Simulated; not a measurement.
# Lattice dynamics of CeH2 (Fm-3m), part 3 of 3

How does CeH2 (Fm-3m) vibrate, and is this structure a minimum?

DFT PBEsol, scalar-relativistic, plane waves, PAW.

So far. Step 8 (Tight relaxation): The forces vanish by symmetry and the pressure is 0.000 GPa, within the tolerances set. The cell now holds 13.05 Å³/atom. Step 9 (Zone-centre response): Before it was imposed, the acoustic sum rule was missed by 2.5e-5 eV/Å². Small misses are needed for a sound result but don't prove that mesh and cutoff are converged. The lowest optical mode is real, 906 cm⁻¹. The relaxed cell has a = 5.390 Å (conventional setting).

In doubt: a part-filled 4f shell, where there is one, can sit in one of many states, so energies may not be the lowest and differences between runs may mislead; derivatives with an open 4f shell can jump between states, which bears on forces and vibrations.

### 10. Response at finite wavevector

Stability and thermal properties need the whole zone. Linear response on a 4×4×4 q mesh gives force constants as far as a supercell of that size would.

input.yaml

```yaml
crystal:
  lattice:
    - [0.0, 2.694884561, 2.694884561]
    - [2.694884561, 0.0, 2.694884561]
    - [2.694884561, 2.694884561, 0.0]
  atoms:
    - { symbol: Ce, position: [0.0, 0.0, 0.0], spin: 0.67 }
    - { symbol: H, position: [0.25, 0.25, 0.25] }
    - { symbol: H, position: [0.75, 0.75, 0.75] }
kpoints:
  mp_grid: { grid: [16, 16, 16] }
hamiltonian:
  xc: pbesol
scf:
  occupations: { method: gaussian, width: 0.15 }
output:
  eigenvalues: true
  populations: true
magnetization:
  spin_polarized: true
phonons:
  method: dfpt
  qmesh: [4, 4, 4]
  temperatures: { t_max: 1000, t_step: 50 }
  qpath:
    path:
      - [[0.0, 0.0, 0.0], [0.5, 0.0, 0.5], [0.625, 0.25, 0.625]]
      - [[0.375, 0.375, 0.75], [0.0, 0.0, 0.0], [0.5, 0.5, 0.5], [0.5, 0.25, 0.75], [0.5, 0.0, 0.5]]
    npoints: 10
```

The run is started by

```console
$ dft run input.yaml --threads 4 --pin off --max-ram 14336MiB --backend cpu --events-out ev --progress --plain --runs-dir out
```

Numbers of over 12 decimals in the logs are rounded to 6 here.

Output:

```text
[...]
Warning: phonons: the dynamical matrix that this run interpolates holds no multipole term above the dipole-dipole one, and a site of this crystal is no centre of inversion, so its interpolated transverse optical and acoustic branches and sound speeds can stay off near Gamma, and the density of states and the thermodynamics with them. What a run solves at a wave vector of phonons.qpoints, Gamma apart, where the deck admits one, is free of this, and under fd what a larger phonons.supercell samples
[...]
Crystal: 3 atoms, lattice volume = 39.143 Å³
Basis set: ecut = 420 eV, 749 PW (Γ), exchange–correlation on 54×54×54 points (8 copies of the dense FFT grid, shifted against one another)
Bands: 17, of which v1, the nominal top of the filled ones, is band 7 counted from 1 (6 counted from 0)
Symmetry: 48 space group operations
[...]
k-points: 145 of 4096
[...]
Starting moments: Σ|m| = 0.67 μB on 1 of 3 sites
[...]
SCF 1 converged in 12 iterations: F = -6517.659952 eV  dr2 = 1.71e-9
[...]
SCF iter   7: F=-6517.659952 eV  HF=-6517.659952 eV  |F-HF|=2.73e-12  |Δ(HF+E_count)|=    0.00e0  Δρ=2.94e-8 (↑2.94e-8 ↓7.15e-9)  dr2=3.75e-13  dr2_m=5.69e-14  M=0.726 μB ∫|m|=0.741 μB  ethr=1.00e-12  ⟨swp⟩=3.6  Hψ=15938  notcnv=0
SCF 2 converged in 7 iterations: F = -6517.659952 eV  dr2 = 3.75e-13
[...]
SCF iter   3: F=-6517.659952 eV  HF=-6517.659952 eV  |F-HF|=5.46e-12  |Δ(HF+E_count)|=  1.18e-11  Δρ=1.27e-7 (↑1.27e-7 ↓4.80e-8)  dr2=6.32e-12  dr2_m=8.06e-13  M=0.726 μB ∫|m|=0.741 μB  ethr=1.00e-12  ⟨swp⟩=2.7  Hψ=14429  notcnv=0
SCF 3 converged in 3 iterations: F = -6517.659952 eV  dr2 = 6.32e-12
phonons: the bands overlap, so this run is a metal and interpolates without the dipole-dipole term. If the crystal is really an insulator or semiconductor, its LO-TO splitting is missing
NSCF: frozen V_eff on 145 k-points
[...]
DFPT response loops at q = (0, 0, 0) (fractional): preconditioner auto → Kerker (q_TF=auto, 2.299 Å⁻¹) (partly filled bands, converged f_vac=0.004); β = 1.00, the filter's whole step (`scf.mixing.beta` (0.30) is not read by the response loops under this deck's `scf.mixing.preconditioner`; to damp them name `kerker` or `kerker_dos`, under which they read `scf.mixing.beta`, and type it under 1.00, their step now; both keys bind the ground state too); Broyden in place of MSR1
[...]
phonons.qmesh, q = [0.0000, 0.2500, -0.5000]: its response loops start from zero, take more passes and end by a threshold: the memory limit or budget leaves too little room for the subspace of the ground state's own states beside the solves, or none could be made (phonons.method)
[...]
SCF converged after 7 iterations
Magnetization: 0.7262 μB (7.3631 up, 6.6369 down)
Absolute magnetization: 0.7410 μB (∫|ρ↑−ρ↓|, with the PAW one-centre terms)
[...]
Per-site moments (μB) at R_I (Å): [(0.607879, 0.962708), (0.00177891, 0.962708), (0.00177891, 0.962708)]
Free energy (F): -6517.659952 eV
[...]
Internal energy: -6517.578046 eV  (E = F + TS)
E sigma→0 (E₀):  -6517.618999 eV
Entropy (-TS):   -0.081907 eV (-27.302 meV/atom)
Fermi energy:    10.918046 eV
[...]
--- Band table (eV; the first three rows and the last of 290) ---
  k-point 0 ↑: bands = [... 3 lower, -6.0794, 4.1893, 8.2787, 11.0610, 11.0610, 11.0610, 11.3426, 11.3426, ... 6 higher]
  k-point 1 ↑: bands = [... 3 lower, -6.0849, 4.2911, 8.1540, 11.0503, 11.0650, 11.0650, 11.2906, 11.2906, ... 6 higher]
  k-point 2 ↑: bands = [... 3 lower, -6.1005, 4.5718, 7.8595, 11.0209, 11.0771, 11.0771, 11.2028, 11.2028, ... 6 higher]
  k-point 144 ↓: bands = [... 3 lower, -6.2328, 7.1106, 7.1106, 10.2162, 11.2592, 11.5269, 11.5269, 11.5920, ... 6 higher]
--- Phonons (Γ-DFPT): 2 representative perturbations + reference (Σ response iterations 6) ---
  ASR residual: 2.173e-5 → 0.000e0 eV/Å²; symmetrization residual: 2.740e-7 eV/Å²
  ASR residual per site (eV/Å²): 2.17e-5 1.59e-6 1.59e-6
  Γ frequencies (cm⁻¹): 0.00 0.00 0.00 906.37 906.37 906.37 1006.16 1006.16 1006.16
--- Phonons (arbitrary-q DFPT): 8 irreducible q on the 4×4×4 mesh ---
  q = [0.0000, 0.0000, 0.0000] (star 1, of the zone-centre solve; hermiticity 9.13e-8, symmetrization 3.30e-13): -0.00 -0.00 0.00 906.37 906.37 906.37 1006.16 1006.16 1006.16
  q = [0.0000, 0.0000, 0.2500] (star 8, 2 solved perturbations on 2176 of 4096 k-point pairs; hermiticity 3.74e-8, symmetrization 5.38e-13): 50.13 50.13 106.80 895.61 895.61 925.58 973.49 998.30 998.30
[...]
q = [0.0000, 0.2500, 0.2500] (star 6, 4 solved perturbations in 3616 linear systems a pass and spin channel, the states on 1160 of 4096 k-point pairs; hermiticity 3.35e-8, symmetrization 9.04e-14): 78.69 78.69 107.06 891.90 891.90 948.58 949.67 994.38 994.38
[...]
sum rule: each row above includes the acoustic sum rule's correction from the zone centre's row sums; it moved no ω² by more than (0.65 cm⁻¹)²
  mesh force constants: q→R imaginary residual 1.97e-18; ASR residual 2.173e-5 → 0.000e0 eV/Å²; symmetrization residual 4.441e-15 eV/Å²
  interpolated dispersion: 62 rows × 9 modes
  density of states and harmonic sums: on the 20×20×20 q-mesh, interpolated from the force constants of a 4×4×4 supercell (no non-analytic term)
  largest difference from the sums on the solved wave vectors: F 1.29e-2 eV, S 1.70e-5 and C_V 4.01e-6 eV/K
  zero-point energy: 0.367913 eV/cell   skipped modes (ω ≤ 0): 3   left out of the sums: 4.17e-5 of the cell's modes: C_V's classical limit lies that fraction below 3 k_B per atom; for a crystal, a wire or a layer, F and S can be off by more, and a phonons.interpolated_qmesh denser along its periods is the remedy for the sampling
--- Löwdin populations: 3 sites ---
  site symbol       q [e]    m [muB]
     0     Ce     11.7472     0.7341
     1      H      1.1122    -0.0059
     2      H      1.1122    -0.0059
  spilling = 0.002024 (of n_electrons = 14.000000)
```

Elapsed: 22 min, on 4 threads of Intel Xeon Platinum 8488C (Sapphire Rapids), shared host; peak memory 8.8 GiB; 84 min of CPU time.

Numbers from this step:

| Property | Result |
| --- | --- |
| sum-rule residual before enforcement | 2.17e-5 eV/Å² |
| lowest frequency on the path | 0 cm⁻¹ |
| highest frequency on the path or at a solved wavevector | 1006 cm⁻¹ |
| mean frequency | 659.4 cm⁻¹ |
| Debye temperature (second moment) | 1429 K |
| logarithmic mean frequency | 440 cm⁻¹ |
| lowest mode on the q mesh (acoustic modes at Γ apart) | 50.13 cm⁻¹ |
| zero-point energy per atom | 122.6 meV |
| heat capacity at 300 K | 11.98 J/(mol atoms K) |
| vibrational entropy at 300 K | 15.81 J/(mol atoms K) |
| edges of the widest gap between branches, on path and mesh | 154.6, 878.1 cm⁻¹ |

Frequencies (cm⁻¹) solved at each irreducible wavevector; negative means imaginary. Frequencies by wavevector, by row:

```csv
q in reciprocal lattice units,star,mode 1,mode 2,mode 3,mode 4,mode 5,mode 6,mode 7,mode 8,mode 9
0 0 0,1,0,0,0,906.4,906.4,906.4,1006,1006,1006
0 0 0.25,8,50.1,50.1,106.8,895.6,895.6,925.6,973.5,998.3,998.3
0 0 -0.5,4,71.9,71.9,142.6,890.3,890.3,892.2,975.8,986.9,986.9
0 0.25 0.25,6,78.7,78.7,107.1,891.9,891.9,948.6,949.7,994.4,994.4
0 0.25 -0.5,24,92.5,105.4,139.8,886.9,890.8,912.2,959.7,980.4,980.6
0 0.25 -0.25,12,67.5,111,125,887.2,889.9,936.4,949,981.6,987.6
0 -0.5 -0.5,3,114.8,114.8,154.6,878.1,895.5,895.5,970.4,970.4,977.1
0.25 -0.5 -0.25,6,94.8,135.5,135.5,883.3,888.4,933.1,933.1,960.7,990.4
```

Interpolated from a 4×4×4 q mesh. The phonon branches at the labelled points (cm⁻¹):

```csv
point,branch 1,branch 2,branch 3,branch 4,branch 5,branch 6,branch 7,branch 8,branch 9
Γ,0,0,0,906,906,906,1006,1006,1006
halfway,79,79,107,892,892,949,950,994,994
X,115,115,155,878,896,896,970,970,977
halfway,110,117,152,881,894,899,961,972,981
U,99,122,143,888,892,909,940,975,988
jump to K,99,122,143,888,892,909,940,975,988
halfway,51,88,113,889,894,943,956,990,994
Γ,0,0,0,906,906,906,1006,1006,1006
halfway,50,50,107,896,896,926,974,998,998
L,72,72,143,890,890,892,976,987,987
halfway,83,107,139,888,894,905,958,978,986
W,95,136,136,883,888,933,933,961,990
halfway,105,121,149,883,889,907,959,966,984
X,115,115,155,878,896,896,970,970,977
```

The phonon branches as a text plot (rows in cm⁻¹):

```
    985 |********************************************************
    943 |   *****      *************       ***        *********
    901 |********************************************************
    859 |            **                                        **
    818 |
    776 |
    734 |
    692 |
    650 |
    608 |
    566 |
    524 |
    482 |
    440 |
    398 |
    356 |
    314 |
    273 |
    231 |
    189 |
    147 |        **************               *******************
    105 |    *************** *****         ***      *************
     63 |  *****            *********    ** ***********
     21 |***                     ***********
         Γ           X  U|K            Γ         L        W     X
```

The phonon density of states has structure finer than the step of the table below, so its rows give means over 25 cm⁻¹, whole bins alone (the curve runs from 5 to 1005 cm⁻¹). Peaks (cm⁻¹: height): 135.0: 0.0472, 895.0: 0.101, 985.0: 0.103.

Tetrahedra on a 20×20×20 mesh, mean over bins of 10 cm-1. Interpolated from a 4×4×4 q mesh. Phonon density of states against wavenumber; means over each step:

```csv
wavenumber (cm⁻¹),phonon density of states (1/cm⁻¹/cell)
25,0.00207
50,0.00928
75,0.0286
100,0.0323
125,0.0331
150,0.0145
175,1.0e-4
200,0
225,0
250,0
275,0
300,0
325,0
350,0
375,0
400,0
425,0
450,0
475,0
500,0
525,0
550,0
575,0
600,0
625,0
650,0
675,0
700,0
725,0
750,0
775,0
800,0
825,0
850,0
875,0.0299
900,0.0637
925,0.0250
950,0.0251
975,0.0633
```

The partial phonon density of states has structure finer than the step of the table below, so its rows give means over 50 cm⁻¹, whole bins alone (the curve runs from -10 to 1046 cm⁻¹). Peaks (cm⁻¹: height): Ce 89.7: 0.0346, 136.2: 0.0357; H 893.5: 0.0944, 979.9: 0.0761.

Phonopy on the run's constants, 19x19x19 mesh, Gaussian sigma 7.5 cm-1. Interpolated from a 4×4×4 q mesh. The partial phonon density of states by wavenumber; means over each step; values in 1/cm⁻¹/cell:

```csv
wavenumber (cm⁻¹),Ce,H
50,0.0114,1.3e-4
100,0.0315,2.5e-4
150,0.0163,4.4e-5
200,2.2e-6,0
250,0,0
300,0,0
350,0,0
400,0,0
450,0,0
500,0,0
550,0,0
600,0,0
650,0,0
700,0,0
750,0,0
800,0,0
850,1.2e-5,0.00185
900,3.6e-4,0.0513
950,5.5e-5,0.0313
1000,3.5e-6,0.0351
```

Harmonic thermodynamic functions per atom, from the density of states. Interpolated from a 4×4×4 q mesh. Thermodynamic functions, by row:

```csv
T (K),F_vib (meV/atom),S (J/mol-atom/K),C_V (J/mol-atom/K)
0,122.6,0,0
50,122.3,2.302,4.326
100,120,6.298,6.918
200,110.5,11.66,8.833
300,96.21,15.81,11.98
400,77.79,19.71,15.17
500,55.44,23.37,17.62
600,29.44,26.75,19.36
700,0.1,29.83,20.59
800,-32.29,32.64,21.47
900,-67.47,35.21,22.12
1000,-105.2,37.56,22.61
```

Harmonic mean-square displacement, third of the trace. Interpolated from a 4×4×4 q mesh. Mean square displacements, by row:

```csv
T (K),Ce1 U_eq (Å²),H2 U_eq (Å²),H3 U_eq (Å²)
0,0.00132,0.01857,0.01857
100,0.00275,0.01967,0.01967
300,0.00753,0.02346,0.02346
600,0.01491,0.03248,0.03248
```

Symmetry leaves 8 wavevectors to solve. The lowest mode among them, the acoustic zeros apart, lies at q = (0, 0, 0.25) and is real, 50.1 cm⁻¹.

### 11. What came out

| Quantity | Value |
| --- | --- |
| space group after relaxation (within 0.01 Å) | Fm-3m |
| volume per atom | 13.0 Å³ |
| electronic character | no gap on this mesh |
| highest optical mode at the zone centre (no LO-TO term) | 1006 cm⁻¹ |
| lowest optical zone-centre mode | 906 cm⁻¹ |
| lowest mode on the q mesh (acoustic modes at Γ apart) | 50.1 cm⁻¹ |
| highest frequency on the path or at a solved wavevector | 1006 cm⁻¹ |
| zero-point energy per atom | 123 meV |
| heat capacity at 300 K | 12.0 J/(mol atoms K) |
| vibrational entropy at 300 K | 15.8 J/(mol atoms K) |
| Debye temperature (second moment) | 1429 K |
| imaginary modes on the 4×4×4 q mesh | none |
| net magnetic moment of the cell as run | 0.726 μB |

The structure is a minimum as far as tested: no mode is imaginary at the 8 irreducible wavevectors of the 4×4×4 mesh, and the softest away from the acoustic zeros lies at 50 cm⁻¹. The optical modes at Γ span 906 to 1006 cm⁻¹. The highest mode in this list at Γ, 1006.2 cm⁻¹, is mostly motion of H (100 % of the kinetic energy). On the path and the mesh, the widest gap between branches runs from 155 to 878 cm⁻¹. The magnetic start carried on was not the lowest tried: another (antiferromagnetic, q = (0.5, 0.5, 0.5)) ended 1.6 meV/atom lower in single points. The magnetic state is the one that the run reached from its starting moments; a lower one was not ruled out. With no gap, or one that is small against the smearing, the frequencies hang on the k mesh and the smearing, most of all near Kohn anomalies. The 4f shell is treated without a U, so valence and screening may be off. Spin-orbit coupling is left out, which can matter for the heavy elements here. These are harmonic frequencies at zero temperature: anharmonic shifts, linewidths and thermal expansion are left out.

[Logs are printed without paths, hosts, clocks, repeated set-up lines and the standing remarks that a program may print on its own settings, such as how far it seeks lower states.]

[Hosts, paths, dates, database ids (printed as entryN), source tags and the programs' standing remarks are cut or masked in the printed files.]
